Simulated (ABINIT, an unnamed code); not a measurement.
# Mg2Ge (Fm-3m): zone-centre phonons

Which modes does Mg2Ge (Fm-3m) have at the zone centre?

Main program and level: ABINIT 10.8.3; DFT LDA, scalar-relativistic, plane waves, HGH norm-conserving pseudopotentials.

The database entry behind the starting cell differs from later determinations by our own check (0.1 to 0.3 % short, probably kX units), so it need not match the best structure at ambient conditions.

## (1) Set-up

It takes space group Fm-3m (No. 225, cubic). The conventional cell has a = 6.289 Å, b = 6.289 Å, c = 6.289 Å, α = 90.00°, β = 90.00°, γ = 90.00°. Nearest to Mg lie 4 Ge at 2.72 Å. Nearest to Ge lie 8 Mg at 2.72 Å. Farther neighbours are not listed.

## (2) Relaxing the cell and atoms

The harmonic expansion needs vanishing forces, and a free crystal bears no stress, so cell and atoms are brought to rest. Stress is more sensitive to the basis than forces are: the last 3 Ha under the cutoff are smoothed with ecutsm, and the cutoff is raised above that of the later runs.

The starting cell comes from a relaxation made beforehand in the unnamed code (LDA, PseudoDojo NC).

The input, relax.abi:

```
# relaxation
ionmov 2
optcell 2
dilatmx 1.08
ntime 40
tolmxf 1.0d-05
tolvrs 1.0d-14
prtwf 0
prtden 0
chksymtnons 0

# basis, mesh and filling
ecut 38.0
ecutsm 3.0
ixc 7
ngkpt 8 8 8
nshiftk 1
shiftk 0.0 0.0 0.0
istwfk *1
occopt 7
tsmear 0.001
nband 9
nstep 100
diemac 9.0
prtebands 0
prtgsr 0
useylm 1

# cell and atoms
acell 3*1.0 Angstrom
rprim 
    0.0 3.144639748 3.144639748
    3.144639748 0.0 3.144639748
    3.144639748 3.144639748 0.0
ntypat 2
znucl 12 32
natom 3
typat 1 1 2
xred 
    0.25 0.25 0.25
    0.75 0.75 0.75
    0.0 0.0 0.0
pp_dirpath "./pseudo"
pseudos "Mg.hgh, Ge.hgh"
```

On the command line:

```
> OMP_NUM_THREADS=1 mpirun -n 4 abinit relax.abi > relax.log
```

Numbers of over 12 decimals in the logs are rounded to 6 here.

relax.abo, the main output file:

```text
[banners, grids, parts of the stress and lines that vanish by symmetry left out]
- input  file    -> relax.abi
- output file    -> relax.abo
- root for input  files -> relaxi
[...]
Symmetries : space group Fm -3 m (#225); Bravais cF (face-center cubic)
[...]
mpw =        5961          nfft =      157464          nkpt =          29
[...]
== DATASET  1 ==================================================================
[...]
cutoff_energies: {ecut:  38.0, pawecutdg:  -1.0, }
[...]
Exchange-correlation functional for the present dataset will be:
  LDA: Perdew-Wang 92 LSD fit to Ceperley-Alder data - ixc=7
[...]
ETOT  1  -5.820227    -5.820E+00 9.208E-03 6.027E+01
 ETOT  2  -5.827771    -7.544E-03 1.281E-03 1.918E+00
 ETOT  3  -5.827813    -4.226E-05 2.580E-04 1.499E-01
 ETOT  4  -5.827817    -4.359E-06 1.730E-04 7.904E-03
 ETOT  5  -5.827817    -2.357E-07 4.696E-05 6.402E-05
[...]
At SCF step   10       vres2   =  1.63E-16 < tolvrs=  1.00E-14 =>converged.
[...]
sigma(1 1)=  2.66287190E-05  sigma(3 2)=  0.00000000E+00
  sigma(2 2)=  2.66287190E-05  sigma(3 1)=  0.00000000E+00
  sigma(3 3)=  2.66287190E-05  sigma(2 1)=  0.00000000E+00
[...]
convergence: {deltae: -1.039E-13, res2:  1.628E-16, residm:  1.961E-05, diffor: null, }
etotal    :  -5.82781740E+00
[...]
ETOT  1  -5.827840    -5.828E+00 1.081E-05 3.171E-02
[...]
At SCF step    8       vres2   =  1.93E-16 < tolvrs=  1.00E-14 =>converged.
[...]
sigma(1 1)=  2.24099379E-05  sigma(3 2)=  0.00000000E+00
  sigma(2 2)=  2.24099379E-05  sigma(3 1)=  0.00000000E+00
  sigma(3 3)=  2.24099379E-05  sigma(2 1)=  0.00000000E+00
[...]
convergence: {deltae: -3.997E-14, res2:  1.932E-16, residm:  3.813E-06, diffor: null, }
etotal    :  -5.82784205E+00
[...]
ETOT  1  -5.827848    -5.828E+00 9.322E-04 8.538E-01
[...]
At SCF step    8       vres2   =  7.26E-15 < tolvrs=  1.00E-14 =>converged.
[...]
sigma(1 1)= -4.03051447E-07  sigma(3 2)=  0.00000000E+00
  sigma(2 2)= -4.03051447E-07  sigma(3 1)=  0.00000000E+00
  sigma(3 3)= -4.03051447E-07  sigma(2 1)=  0.00000000E+00
[...]
convergence: {deltae:  2.949E-13, res2:  7.259E-15, residm:  7.847E-06, diffor: null, }
etotal    :  -5.82790026E+00
[...]
ETOT  1  -5.827900    -5.828E+00 3.233E-06 2.635E-04
[...]
ETOT  6  -5.827900     1.954E-14 1.037E-06 9.586E-14
 ETOT  7  -5.827900     3.020E-14 6.313E-07 6.844E-16
 At SCF step    7       vres2   =  6.84E-16 < tolvrs=  1.00E-14 =>converged.
[...]
sigma(1 1)=  5.84295221E-09  sigma(3 2)=  0.00000000E+00
  sigma(2 2)=  5.84295221E-09  sigma(3 1)=  0.00000000E+00
  sigma(3 3)=  5.84295221E-09  sigma(2 1)=  0.00000000E+00
[...]
convergence: {deltae:  3.020E-14, res2:  6.844E-16, residm:  6.313E-07, diffor: null, }
etotal    :  -5.82790028E+00
[...]
At Broyd/MD step   4, gradients are converged :
[...]
sigma(1 1)=  5.84295221E-09  sigma(3 2)=  0.00000000E+00
  sigma(2 2)=  5.84295221E-09  sigma(3 1)=  0.00000000E+00
  sigma(3 3)=  5.84295221E-09  sigma(2 1)=  0.00000000E+00
[...]
- sigma(1 1)=  1.71905589E-04  sigma(3 2)=  0.00000000E+00
- sigma(2 2)=  1.71905589E-04  sigma(3 1)=  0.00000000E+00
- sigma(3 3)=  1.71905589E-04  sigma(2 1)=  0.00000000E+00
[...]
fcart     -0.0000000000E+00 -0.0000000000E+00 -0.0000000000E+00
           strten      5.8429522053E-09  5.8429522052E-09  5.8429522053E-09
================================================================================

[key lines of the parts left out:]
pressure_GPa:  -1.7191E-04
Total energy (etotal) [Ha]= -5.82790027641663E+00
```

Elapsed: 40 s, on 4 MPI ranks of Arm Neoverse V2, shared host.

The steps of the relaxation:

| step | energy less that of the first step (eV) | largest force (eV/Å) | volume (Å³) |
| --- | --- | --- | --- |
| 1 | 0.0000 | 0.0000 | 62.19 |
| 2 | -0.0007 | 0.0000 | 62.04 |
| 3 | -0.0023 | 0.0000 | 61.27 |
| 4 | -0.0023 | 0.0000 | 61.28 |

| conventional cell, symmetrised | before | after | change |
| --- | --- | --- | --- |
| a (Å) | 6.289 | 6.258 | -0.5 % |
| b (Å) | 6.289 | 6.258 | -0.5 % |
| c (Å) | 6.289 | 6.258 | -0.5 % |
| volume (Å³/atom) | 20.73 | 20.43 | -1.5 % |

Final coordinates:

```xyz
3
Lattice="0.0000 3.1292 3.1292 3.1292 0.0000 3.1292 3.1292 3.1292 0.0000" Properties=species:S:1:pos:R:3 pbc="T T T"
Mg    1.5646    1.5646    1.5646
Mg    4.6938    4.6938    4.6938
Ge    0.0000    0.0000    0.0000
```

Numbers from this step:

```
volume per atom   : 20.43 Å³
pressure          : -1.72e-4 GPa
gap on the k-mesh : 0.09361 eV
```

The volume changes by -1.5 % from the cell with which this run began.

## (3) Self-consistent run for the response

First-order wavefunctions inherit every error of the ground state, hence the very tight tolvrs. Occupations are smeared.

The input, gs.abi:

```
# ground state
tolvrs 1.0d-16
prtden 1
prtwf 1

# basis, mesh and filling
ecut 30.0
ixc 7
ngkpt 8 8 8
nshiftk 1
shiftk 0.0 0.0 0.0
istwfk *1
occopt 7
tsmear 0.001
nband 9
nstep 100
diemac 9.0
prtebands 0
prtgsr 0
useylm 1

# cell and atoms
acell 3*1.0 Angstrom
rprim 
    0.0 3.129211867 3.129211867
    3.129211867 0.0 3.129211867
    3.129211867 3.129211867 0.0
ntypat 2
znucl 12 32
natom 3
typat 1 1 2
xred 
    0.25 0.25 0.25
    0.75 0.75 0.75
    0.0 0.0 0.0
pp_dirpath "./pseudo"
pseudos "Mg.hgh, Ge.hgh"
```

On the command line:

```
> OMP_NUM_THREADS=1 mpirun -n 4 abinit gs.abi > gs.log
```

gs.abo, the main output file:

```text
[banners, grids, parts of the stress and lines that vanish by symmetry left out]
- input  file    -> gs.abi
- output file    -> gs.abo
- root for input  files -> gsi
[...]
Symmetries : space group Fm -3 m (#225); Bravais cF (face-center cubic)
[...]
mpw =        3287          nfft =       91125          nkpt =          29
[...]
== DATASET  1 ==================================================================
[...]
cutoff_energies: {ecut:  30.0, pawecutdg:  -1.0, }
[...]
Exchange-correlation functional for the present dataset will be:
  LDA: Perdew-Wang 92 LSD fit to Ceperley-Alder data - ixc=7
[...]
ETOT  1  -5.822040    -5.822E+00 1.356E-02 3.556E+01
 ETOT  2  -5.827838    -5.798E-03 1.004E-03 1.123E+00
 ETOT  3  -5.827879    -4.174E-05 5.912E-04 8.290E-02
 ETOT  4  -5.827884    -4.051E-06 2.673E-04 3.946E-03
 ETOT  5  -5.827884    -2.055E-07 6.350E-05 3.617E-05
[...]
ETOT  9  -5.827884     1.750E-13 1.115E-05 2.842E-14
 ETOT 10  -5.827884    -3.482E-13 1.919E-05 7.930E-17
 At SCF step   10       vres2   =  7.93E-17 < tolvrs=  1.00E-16 =>converged.
[...]
sigma(1 1)=  3.02770012E-07  sigma(3 2)=  0.00000000E+00
  sigma(2 2)=  3.02770012E-07  sigma(3 1)=  0.00000000E+00
  sigma(3 3)=  3.02770012E-07  sigma(2 1)=  0.00000000E+00
[...]
convergence: {deltae: -3.482E-13, res2:  7.930E-17, residm:  1.919E-05, diffor: null, }
etotal    :  -5.82788371E+00
[...]
sigma(1 1)=  3.02770012E-07  sigma(3 2)=  0.00000000E+00
  sigma(2 2)=  3.02770012E-07  sigma(3 1)=  0.00000000E+00
  sigma(3 3)=  3.02770012E-07  sigma(2 1)=  0.00000000E+00
[...]
- sigma(1 1)=  8.90780128E-03  sigma(3 2)=  0.00000000E+00
- sigma(2 2)=  8.90780128E-03  sigma(3 1)=  0.00000000E+00
- sigma(3 3)=  8.90780128E-03  sigma(2 1)=  0.00000000E+00
[...]
fcart     -0.0000000000E+00 -0.0000000000E+00 -0.0000000000E+00
           strten      3.0277001158E-07  3.0277001158E-07  3.0277001158E-07
================================================================================

[key lines of the parts left out:]
pressure_GPa:  -8.9078E-03
```

Elapsed: 7.8 s, on 4 MPI ranks.

Read from the output:

```yaml
pressure: -0.008908 GPa
```

The cell stands at -0.0089 GPa, close enough for phonons.

## (4) Linear response at Γ

At q = 0 one unit cell holds all displacements. The response is solved for single atoms along the cell's directions, and symmetry skips those that follow from others. The crystal is treated as a metal, which screens a static field, so no field response is asked.

The input, dfpt_gamma.abi:

```

# common to the responses
getwfk_filepath "gso_WFK"
kptopt 2
nqpt 1
qpt 0.0 0.0 0.0
asr 0
chneut 0

# displacements
rfphon 1
rfatpol 1 3
rfdir 1 1 1
tolvrs 1.0d-10
prtwf 0

# basis, mesh and filling
ecut 30.0
ixc 7
ngkpt 8 8 8
nshiftk 1
shiftk 0.0 0.0 0.0
istwfk *1
occopt 7
tsmear 0.001
nband 9
nstep 100
diemac 9.0
prtebands 0
prtgsr 0
useylm 1

# cell and atoms
acell 3*1.0 Angstrom
rprim 
    0.0 3.129211867 3.129211867
    3.129211867 0.0 3.129211867
    3.129211867 3.129211867 0.0
ntypat 2
znucl 12 32
natom 3
typat 1 1 2
xred 
    0.25 0.25 0.25
    0.75 0.75 0.75
    0.0 0.0 0.0
pp_dirpath "./pseudo"
pseudos "Mg.hgh, Ge.hgh"
```

On the command line:

```
> OMP_NUM_THREADS=1 mpirun -n 4 abinit dfpt_gamma.abi > dfpt_gamma.log
```

dfpt_gamma.abo, the main output file:

```text
[banners, grids, parts of the stress and lines that vanish by symmetry left out]
- input  file    -> dfpt_gamma.abi
- output file    -> dfpt_gamma.abo
- root for input  files -> dfpt_gammai
- root for output files -> dfpt_gammao

 Symmetries : space group Fm -3 m (#225); Bravais cF (face-center cubic)
================================================================================
 Values of the parameters that define the memory need of the present run (RF).
     intxc =       0      iscf =       7    lmnmax =      14     lnmax =       6
     mgfft =      45  mpssoang =       3    mqgrid =    3001     natom =       3
  nloc_mem =       1    nspden =       1   nspinor =       1    nsppol =       1
      nsym =      48    n1xccc =       0    ntypat =       2    occopt =       7
   xclevel =       1
-    mband =           9        mffmem =           1         mkmem =          65
-   mkqmem =          65        mk1mem =          65           mpw =        3287
      nfft =       91125          nkpt =         260
- my_mband =           9
================================================================================
================================================================================

--------------------------------------------------------------------------------
------------- Echo of variables that govern the present computation ------------
--------------------------------------------------------------------------------
-
- outvars: echo of selected default values
-   iomode0 =  0 , fftalg0 =312 , wfoptalg0 =  0
-
- outvars: echo of global parameters not present in the input file
-  max_nthreads =    1
-
 -outvars: echo values of preprocessed input variables
 [... echo left out ...]
================================================================================

 chkinp: Checking input parameters for consistency.

[...]
== DATASET  1 ==================================================================
-   mpi_nproc: 4, omp_nthreads: 1 (-1 if OMP is not activated)

--- !DatasetInfo
iteration_state: {dtset: 1, }
dimensions: {natom: 3, nkpt: 260, mband: 9, nsppol: 1, nspinor: 1, nspden: 1, mpw: 3287, }
cutoff_energies: {ecut:  30.0, pawecutdg:  -1.0, }
electrons: {nelect:   8.00000000E+00, charge:   0.00000000E+00, occopt:   7.00000000E+00, tsmear:   1.00000000E-03, }
meta: {optdriver: 1, rfphon: 1, }
...

 mkfilename: getwfk from: gso_WFK

 Exchange-correlation functional for the present dataset will be:
  LDA: Perdew-Wang 92 LSD fit to Ceperley-Alder data - ixc=7
 Citation for XC functional:
  J.P.Perdew and Y.Wang, PRB 45, 13244 (1992)

 Real(R)+Recip(G) space primitive vectors, cartesian coordinates (Bohr,Bohr^-1):
 R(1)=  0.0000000  5.9133534  5.9133534  G(1)= -0.0845544  0.0845544  0.0845544
 R(2)=  5.9133534  0.0000000  5.9133534  G(2)=  0.0845544 -0.0845544  0.0845544
 R(3)=  5.9133534  5.9133534  0.0000000  G(3)=  0.0845544  0.0845544 -0.0845544
 Unit cell volume ucvol=  4.1355331E+02 bohr^3
 Angles (23,13,12)=  6.00000000E+01  6.00000000E+01  6.00000000E+01 degrees
 setup1 : take into account q-point for computing boxcut.

 getcut: wavevector=  0.0000  0.0000  0.0000  ngfft=  45  45  45
         ecut(hartree)=     30.000   => boxcut(ratio)=   2.13392

--- Pseudopotential description ------------------------------------------------
- pspini: atom type   1  psp file is ./pseudo/Mg.hgh

- pspini: atom type   2  psp file is ./pseudo/Ge.hgh

  -5.58299475E+01                                ecore*ucvol(ha*bohr**3)
--------------------------------------------------------------------------------

 ==>  initialize data related to q vector <==

 The list of irreducible perturbations for this q vector is:
    1)    idir= 1    ipert=   1
    2)    idir= 1    ipert=   3

[...]
The perturbation idir=   2  ipert=   1 is
 symmetric of a previously calculated perturbation.
 So, its SCF calculation is not needed.

 The perturbation idir=   3  ipert=   1 is
 symmetric of a previously calculated perturbation.
 So, its SCF calculation is not needed.

 The perturbation idir=   1  ipert=   2 is
 symmetric of a previously calculated perturbation.
 So, its SCF calculation is not needed.

 The perturbation idir=   2  ipert=   2 is
 symmetric of a previously calculated perturbation.
 So, its SCF calculation is not needed.

 The perturbation idir=   3  ipert=   2 is
 symmetric of a previously calculated perturbation.
 So, its SCF calculation is not needed.

 The perturbation idir=   2  ipert=   3 is
 symmetric of a previously calculated perturbation.
 So, its SCF calculation is not needed.

 The perturbation idir=   3  ipert=   3 is
 symmetric of a previously calculated perturbation.
 So, its SCF calculation is not needed.

--------------------------------------------------------------------------------
 Perturbation wavevector (in red.coord.)   0.000000  0.000000  0.000000
 Perturbation : displacement of atom   1   along direction   1
 Found     2 symmetries that leave the perturbation invariant.

[...]
dfpt_looppert : total number of electrons, from k and k+q
  fully or partially occupied states are    8.000000E+00 and    8.000000E+00.
 Initialisation of the first-order wave-functions :
  ireadwf=   0

--- !BeginCycle
iteration_state: {dtset: 1, }
solver: {iscf: 7, nstep: 100, nline: 4, wfoptalg: 0, }
tolerances: {tolvrs: 1.00E-10, }
...

     iter   2DEtotal(Ha)        deltaE(Ha) residm    vres2
-ETOT  1   3.806315     -1.074E+01 2.531E-01 4.867E+03
 ETOT  2   3.078157     -7.282E-01 4.713E-03 1.322E+02
 ETOT  3   3.060582     -1.757E-02 1.126E-03 2.724E+00
 ETOT  4   3.060165     -4.170E-04 2.157E-04 3.662E-02
 ETOT  5   3.060160     -5.515E-06 1.782E-05 1.675E-04
[...]
At SCF step    9       vres2   =  2.07E-12 < tolvrs=  1.00E-10 =>converged.
[...]
Mean square residual over all n,k,spin=   92.523E-12; max=  44.674E-09

 Thirteen components of 2nd-order total energy (hartree) are
 1,2,3: 0th-order hamiltonian combined with 1st-order wavefunctions
     kin0=   1.26136735E+01 eigvalue=  -4.67478550E-01  local=  -7.79496127E+00
 4,5,6: 1st-order hamiltonian combined with 1st and 0th-order wfs
 loc psp =   6.81320300E+00  Hartree=   1.55760892E+00     xc=  -1.01813484E+00
 note that "loc psp" includes a xc core correction that could be resolved
 7,8,9: eventually, occupation + non-local contributions
    edocc=   7.59892585E-01     enl0=   5.83526775E+00   enl1=  -2.97849391E+01
 1-9 gives the relaxation energy (to be shifted if some occ is /=2.0)
   erelax=  -1.14858681E+01
 10,11,12 Non-relaxation  contributions : frozen-wavefunctions and Ewald
 fr.local=  -1.51772284E+01 fr.nonlo=   2.12229217E+01  Ewald=   8.50033456E+00
 13,14 Frozen wf xc core corrections (1) and (2)
 frxc 1  =   0.00000000E+00  frxc 2 =   0.00000000E+00
 Resulting in :
 2DEtotal=    0.3060159813E+01 Ha. Also 2DEtotal=    0.832711906494E+02 eV
    (2DErelax=   -1.1485868059E+01 Ha. 2DEnonrelax=    1.4546027872E+01 Ha)
    (  non-var. 2DEtotal :    3.0601598044E+00 Ha)

[...]
Perturbation wavevector (in red.coord.)   0.000000  0.000000  0.000000
 Perturbation : displacement of atom   3   along direction   1
 Found     4 symmetries that leave the perturbation invariant.

--------------------------------------------------------------------------------

--------------------------------------------------------------------------------

 dfpt_looppert : total number of electrons, from k and k+q
  fully or partially occupied states are    8.000000E+00 and    8.000000E+00.
 Initialisation of the first-order wave-functions :
  ireadwf=   0

--- !BeginCycle
iteration_state: {dtset: 1, }
solver: {iscf: 7, nstep: 100, nline: 4, wfoptalg: 0, }
tolerances: {tolvrs: 1.00E-10, }
...

     iter   2DEtotal(Ha)        deltaE(Ha) residm    vres2
-ETOT  1   33.854697782904     -1.029E+02 5.722E-01 1.459E+05
[...]
ETOT  8   3.652055     -2.609E-11 1.118E-09 1.599E-09
 ETOT  9   3.652055      1.648E-12 1.065E-09 3.623E-12

 At SCF step    9       vres2   =  3.62E-12 < tolvrs=  1.00E-10 =>converged.
[...]
Mean square residual over all n,k,spin=   16.940E-13; max=  10.653E-10

 Thirteen components of 2nd-order total energy (hartree) are
 1,2,3: 0th-order hamiltonian combined with 1st-order wavefunctions
     kin0=   1.20156309E+02 eigvalue=  -1.38622210E+00  local=  -5.60439536E+01
 4,5,6: 1st-order hamiltonian combined with 1st and 0th-order wfs
 loc psp =  -4.43140683E+01  Hartree=   3.12904452E+01     xc=  -1.40365421E+01
 note that "loc psp" includes a xc core correction that could be resolved
 7,8,9: eventually, occupation + non-local contributions
    edocc=   1.27532205E+01     enl0=   4.03300876E+01   enl1=  -2.21812620E+02
 1-9 gives the relaxation energy (to be shifted if some occ is /=2.0)
   erelax=  -1.33063344E+02
 10,11,12 Non-relaxation  contributions : frozen-wavefunctions and Ewald
 fr.local=   1.01677611E+01 fr.nonlo=   1.15213859E+02  Ewald=   1.13337794E+01
 13,14 Frozen wf xc core corrections (1) and (2)
 frxc 1  =   0.00000000E+00  frxc 2 =   0.00000000E+00
 Resulting in :
 2DEtotal=    0.3652055432E+01 Ha. Also 2DEtotal=    0.993774909545E+02 eV
    (2DErelax=   -1.3306334398E+02 Ha. 2DEnonrelax=    1.3671539941E+02 Ha)
    (  non-var. 2DEtotal :    3.6520554019E+00 Ha)

[...]
---- first-order wavefunction calculations are completed ----

 ==> Compute Derivative Database <==

 [... matrices left out ...]
  Phonon wavevector (reduced coordinates) :  0.00000  0.00000  0.00000
 Phonon energies in Hartree :
   1.918945E-06  1.918946E-06  1.918948E-06  9.918743E-04  9.918743E-04
   9.918743E-04  1.177261E-03  1.177261E-03  1.177261E-03
 Phonon frequencies in cm-1    :
-  4.211598E-01  4.211599E-01  4.211604E-01  2.176912E+02  2.176912E+02
-  2.176912E+02  2.583789E+02  2.583789E+02  2.583789E+02

== END DATASET(S) ==============================================================
================================================================================

 -outvars: echo values of variables after computation
            acell      1.8897261259E+00  1.8897261259E+00  1.8897261259E+00 Bohr
           etotal      3.6520554321E+00
            fcart      0.0000000000E+00  0.0000000000E+00  0.0000000000E+00
           strten      0.0000000000E+00  0.0000000000E+00  0.0000000000E+00
================================================================================
```

Run time: 47 s. Hardware: 4 MPI ranks; 3.1 min of CPU time.

Numbers from this step:

```yaml
largest_acoustic_frequency_at_the_zone_centre_before_the_sum_rule: 0.42 cm⁻¹
highest_optical_zone_centre_mode_no_lo_to_term: 258.4 cm⁻¹
lowest_optical_zone_centre_mode: 217.7 cm⁻¹
```

The acoustic modes at Γ come out as far as 0.4 cm⁻¹ from zero, where they should vanish, a small numerical error.

[end of part 1 of 2]

[Host names and launcher messages were left out of these logs when they were recorded.]

[Logs are printed without paths, hosts, clocks, repeated set-up lines and the standing remarks that a program may print on its own settings, such as how far it seeks lower states.]

[Hosts, paths, dates, database ids (printed as entryN), source tags and the programs' standing remarks are cut or masked in the printed files.]
